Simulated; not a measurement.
# Charge state +1 of V_O (site 1) in ZrO2 (P2_1/c), part 2 of 2

One charge state (+1) of a vacancy in ZrO2 (P2_1/c), run in a cell of 24 host atoms with 1 O taken out.

Plane-wave PAW DFT, r2SCAN; relaxation and single points of a defect supercell at fixed charge in a uniform background.

So far: Set-up; Relaxation, r2SCAN.

## 3. Single point

Level of this step: plane-wave PAW DFT, r2SCAN; single point of a charged defect supercell on the structure relaxed with r2SCAN; PAW set soft_1.

The relaxed structure is kept and the sampling changed to a 2×2×2 shifted mesh. This run also reports how far each state near the gap is spread, and the spin density at the nuclei.

The sampling is now a 2×2×2 shifted mesh.

File qp1_M1.point/input.yaml:

```yaml
crystal:
  checkpoint: "../qp1_M1.relax.run"
  host: checkpoint
total_charge: 1
basis:
  ecutwfc: 500
  xc_grid: 2
hamiltonian:
  xc: r2scan
  pseudopotentials: { kind: paw, paw: { folder: soft_1 } }
kpoints:
  mp_grid: { grid: [2, 2, 2], shift: [0.5, 0.5, 0.5] }
magnetization:
  spin_polarized: true
  initial_magnetization: 1
  spin_locking: { lock_magnetization: hard }
scf:
  occupations: { method: fermi_dirac, width: 0.01 }
  max_iter: 80
output:
  forces: true
  eigenvalues: true
  charged_corrections:
    epsilon: [[5.41, 0.0, 0.17], [0.0, 5.46, 0.0], [0.17, 0.0, 5.06]]
    static_epsilon: [[24.57, 0.0, 1.56], [0.0, 22.75, 0.0], [1.56, 0.0, 17.9]]
    defect_position: [0.470566, 0.373459, 0.695746]
  eigenstates: { localisation: true }
  populations: true
  efg: {}
checkpoint:
  read: "../qp1_M1.relax.run"
  write: "../qp1_M1.point.run"
  compress: false
  write_wavefunctions: false
  write_every: 100000
```

Started as:

```bash
> dft run input.yaml --threads 4 --pin off --max-ram 7536MiB --backend cpu --events-out ev --progress --plain --runs-dir out
```

Numbers of over 12 decimals in the logs are rounded to 6 here.

The log of the run:

```text
[...]
crystal.checkpoint: the structure is that of <dir>, a `relax` run, at its step 6: its result, under r2scan at a charge of 1 e; 23 atoms read, 0 with a starting moment; crystal.structure_sha256 for this input is
Zr: output.efg is read without spin–orbit coupling, which moves field gradients at and beside such atoms by some per cent and up to a factor of two; PAW files take it under magnetization.noncollinear and magnetization.spin_orbit
[...]
Crystal: 23 atoms, lattice volume = 283.190 Å³
Basis set: ecut = 500 eV, 7211 PW (Γ), exchange–correlation on 120×100×108 points (8 copies of the dense FFT grid, shifted against one another)
Bands: 116, of which v1, the nominal top of the filled ones, is band 93 counted from 1 (92 counted from 0)
Symmetry: 1 space group operations
[...]
k-points: 4 of 8 (time reversal used)
[...]
Stability of the state it starts from, as read at its close in the collinear treatment: not read, because the mixer in use, unlike msr1, does not test its closes by its own steps (another_mixer); its run was given moments
Starting moments: Σ|m| = 1 μB on 23 of 23 sites; this step starts from the density that it was given
[...]
SCF iter  12: F=-42146.622241 eV  HF=-42146.622241 eV  |F-HF|=4.66e-10  |Δ(HF+E_count)|=   1.08e-9  Δρ=6.29e-7 (↑6.29e-7 ↓6.29e-7)  dr2=2.49e-9  dr2_τ=4.14e-11  dr2_m=3.50e-11  M=1.000 μB ∫|m|=1.029 μB  ethr=5.10e-12  ⟨swp⟩=3.0  Hψ=2395  notcnv=0
SCF 1 converged in 12 iterations: F = -42146.622241 eV  dr2 = 2.49e-9
[...]
this state was not tested for a lower state beside it, because the mixer in use, unlike msr1, does not test its closes by its own steps (another_mixer; see scf.mixing.algorithm and scf.lower_state_search)
SCF converged after 12 iterations
Magnetization: 1.0000 μB (93.0000 up, 92.0000 down)
Absolute magnetization: 1.0339 μB (∫|ρ↑−ρ↓|, with the PAW one-centre terms)
[...]
Per-site moments (μB) at R_I (Å): [(0.00118453, 0.849236), (0.073971, 0.844505), (0.00150096, 0.836627), [... 20 left out ...]
Free energy (F): -42146.622241 eV
[...]
Internal energy: -42146.622241 eV  (E = F + TS)
E sigma→0 (E₀):  -42146.622241 eV
Fermi energy:    12.910206 (↑ 13.154869, ↓ 11.490026) eV
[...]
--- Forces (eV/Å), atoms counted from 1 ---
  atom   1  Zr    -0.04959276     0.08838833     0.19061336
  atom   2  Zr     0.14101158     0.25131916     0.21011227
  [... 2 atoms left out ...]
  atom   5  Zr    -0.21379317     0.15391056     0.10054936
  [... 1 atom left out ...]
  atom   7  Zr    -0.15432565     0.11430804    -0.00814465
  [... 2 atoms left out ...]
  atom  10  O     -0.01422845    -0.07170040     0.21479637
  atom  11  O      0.04189895    -0.04220992     0.15779716
  atom  12  O      0.07901704     0.01290436    -0.01386323
  [... 4 atoms left out ...]
  atom  17  O     -0.04851103    -0.05455266    -0.13902386
  [... 2 atoms left out ...]
  atom  20  O      0.06872498    -0.02003431    -0.27127966
  atom  21  O     -0.00121023    -0.03450534    -0.10421765
  [... 1 atom left out ...]
  atom  23  O     -0.08057814    -0.12523269    -0.08968730
  max |Σ_I F_I| component: 1.13e-3 eV/Å
--- PAW observables at the nuclei: V_zz in 10²¹ V/m², potentials from the cell's mean, atoms counted from 1 ---
  [... 2 lines on atoms farther from the defect left out ...]
  atom   2  Zr V_zz =   +12.155182   η = 0.5295   by run symmetry: allowed
            electrostatic potential = -5924.267052 V   contact ρ = 508396.442269 e/Å³   contact ρ_s (e/Å³): all electrons +1.515526, valence +1.624145
  [... 4 lines on atoms farther from the defect left out ...]
  atom   5  Zr V_zz =   +14.693994   η = 0.5577   by run symmetry: allowed
[...]
atom   7  Zr V_zz =   +10.724486   η = 0.9075   by run symmetry: allowed
[...]
atom  10  O  V_zz =    -1.232173   η = 0.2415   by run symmetry: allowed
[...]
atom  11  O  V_zz =    -2.038609   η = 0.9556   by run symmetry: allowed
[...]
atom  12  O  V_zz =    -1.350303   η = 0.9607   by run symmetry: allowed
[...]
atom  17  O  V_zz =    +1.350398   η = 0.9711   by run symmetry: allowed
[...]
atom  20  O  V_zz =    +1.155956   η = 0.3817   by run symmetry: allowed
[...]
atom  21  O  V_zz =    -1.466120   η = 0.0603   by run symmetry: allowed
[...]
atom  23  O  V_zz =    +2.259356   η = 0.9881   by run symmetry: allowed
[...]
F Makov-Payne    = n/a  (the rows are of the electrons' constant alone; dft place-levels tells what screens the charge)
[...]
--- Band table (eV; the first three rows and the last of 8) ---
[...]
[... further k-points left out ...]
--- Löwdin populations: 23 sites ---
  site symbol       q [e]    m [muB]
     0     Zr     10.4042     0.0057
     1     Zr     10.5417     0.3192
  [... 2 atoms left out ...]
     4     Zr     10.4988     0.2362
  [... 1 atom left out ...]
     6     Zr     10.5188     0.2356
  [... 2 atoms left out ...]
     9      O      6.6857     0.0105
    10      O      6.6910     0.0046
    11      O      6.7287     0.0087
  [... 4 atoms left out ...]
    16      O      6.7313     0.0046
  [... 2 atoms left out ...]
    19      O      6.6930     0.0030
    20      O      6.6921     0.0058
  [... 1 atom left out ...]
    22      O      6.6917    -0.0014
  spilling = 0.004372 (of n_electrons = 185.000000)
```

It took 37 s on 4 threads of Arm Neoverse V1, shared host; peak memory 1.3 GiB; 2.4 min of CPU time.

Under r2SCAN at a 2×2×2 shifted mesh the largest force component on this structure is 0.31 eV/Å, so it isn't at rest in these settings.

From eigenstates.tsv, first k-point; energies on the run's zero. The participation number counts the atoms that a state is spread over, of 23; bands count from 0.

```tsv
spin	band	energy (eV)	occupation	participation	largest share on	share
down	86	8.901	1.00	15.2	O23	0.11
down	87	8.996	1.00	11.7	O21	0.17
down	88	9.076	1.00	11.6	O23	0.17
down	89	9.165	1.00	14.3	O20	0.12
down	90	9.231	1.00	8.4	O22	0.21
down	91	9.486	1.00	8.7	O22	0.17
down	92	13.502	0.00	7.9	Zr5	0.20
down	93	14.187	0.00	11.0	Zr5	0.20
down	94	14.342	0.00	13.0	Zr7	0.14
down	95	14.500	0.00	12.6	Zr2	0.16
down	96	14.614	0.00	13.1	Zr4	0.15
up	87	8.974	1.00	11.8	O21	0.16
up	88	9.064	1.00	11.3	O23	0.17
up	89	9.140	1.00	14.5	O20	0.12
up	90	9.221	1.00	8.4	O22	0.21
up	91	9.471	1.00	8.6	O22	0.17
up	92	12.102	1.00	7.4	Zr2	0.23
up	93	14.074	0.00	10.4	Zr5	0.22
up	94	14.267	0.00	12.7	Zr7	0.15
up	95	14.431	0.00	12.1	Zr2	0.18
up	96	14.557	0.00	13.1	Zr4	0.15
up	97	14.756	0.00	10.9	Zr4	0.18
```

Under r2SCAN at the first k-point of a 2×2×2 shifted mesh, the highest filled state is spin up, spread over 7 of 23 atoms, and the lowest empty one, 1.40 eV above it, is spin down, spread over 8 of 23 atoms.

Löwdin populations of the atoms near the centre, and their excess over far atoms of the same element, which can also hold differences between inequivalent host sites (the log counts sites from 0):

```tsv
atom	distance from the centre (Å)	electrons	excess
Zr2	2.13	10.542	0.141
Zr5	2.15	10.499	0.098
Zr7	2.24	10.519	0.118
O12	2.38	6.729	0.021
O23	2.54	6.692	-0.016
O11	2.71	6.691	-0.017
O21	2.72	6.692	-0.016
O20	2.83	6.693	-0.015
```

The largest moments in the atoms' spheres: Zr2 0.07, Zr7 0.06, Zr5 0.05, O14 0.02, O12 0.02, O10 0.01 μB.

Isotropic hyperfine couplings from the contact spin densities (Fermi contact term with core polarisation, no dipolar part), the largest:

```tsv
atom	isotope	distance from the centre (Å)	contact spin density (e/Å³)	A (MHz)
Zr2	91Zr	2.13	1.52	-93.7
Zr5	91Zr	2.15	1.20	-73.9
Zr7	91Zr	2.24	0.510	-31.5
O14	17O	4.07	0.260	-23.4
Zr4	91Zr	3.75	0.161	-9.9
O12	17O	2.38	0.0822	-7.4
O11	17O	2.71	0.0721	-6.5
O21	17O	2.72	0.0557	-5.0
O10	17O	2.86	0.0535	-4.8
O19	17O	3.62	0.0533	-4.8
```

From the caveats of place-levels on the r2SCAN run of this state at a 2×2×2 shifted mesh, each cut to its opening words:

- charge +1 (1 μB): it parts from the run at its places by a charge that spreads by about 1.1 Å along one vector (1.1 Å or more is wide), by its potential at epsilon [[5.41, 0, [...]
- charge +1 (1 μB): the far atoms show a dipole or second moment of the defect's charge, for which the correction takes or leaves out 0.184 eV: further moments aren't read, and [...]
- charge +1 (1 μB): its displacements don't fall off away from the defect: farther atoms stand 0.043 Å off the host's places
- charge +1 (1 μB): flagged: stability check not made

## 4. Outcome

```
charge                                                                 : +1
total moment                                                           : 1.00 μB, locked in the input
energy gained in the first finished relaxation of this state as set up : 1.10 eV, from the randomly displaced start
largest displacement from the ideal sites                              : 0.18 Å
atoms nearest to the centre                                            : Zr 2.13, Zr 2.15, Zr 2.24, O 2.38, O 2.54, O 2.71, O 2.72 Å
highest filled state at the first k-point                              : spin up, spread over 7 of 23 atoms
lowest empty state at the first k-point                                : 1.40 eV above it, spin down, spread over 8 of 23 atoms
```

At charge +1 the cell relaxes by 1.10 eV from its start (a figure that depends in part on that start) in its first finished relaxation; after the last one (r2SCAN) atoms stand up to 0.18 Å from the ideal sites; at the first k-point the highest filled state is spread over 7 of 23 atoms and the lowest empty one lies 1.40 eV above it. place-levels (r2SCAN) holds charge +1 at 1 μB, and puts (+2/+1) at 2.77 eV and (+1/0) at 3.47 eV above the valence top, with a gap of 4.21 eV. The energy fell by 1.098 eV from the randomly displaced start; against the sites as typed, O12 ends farthest off, by 0.18 Å, once the mean shift is taken out. Against a neutral run at the same places, place-levels reads the difference in charge as wide (1.13 Å where it is widest against the cell, wide from 1.10 Å); the carrier so read can be that of either run. Keep in mind: the images are only 6.8 Å apart; r2SCAN makes the gap too small and tends to spread out bound carriers; force components of up to 0.31 eV/Å remain in a run at the final settings.

[Logs are printed without paths, hosts, clocks, repeated set-up lines and the standing remarks that a program may print on its own settings, such as how far it seeks lower states.]

[Hosts, paths, dates, database ids (printed as entryN), source tags and the programs' standing remarks are cut or masked in the printed files.]

[A defect's name tells the site on which it was built; relaxed atoms can leave that site.]

[For some hosts the program warned that the k-mesh of the response run may be too coarse for force constants and the static dielectric constant; such warnings are not shown here.]
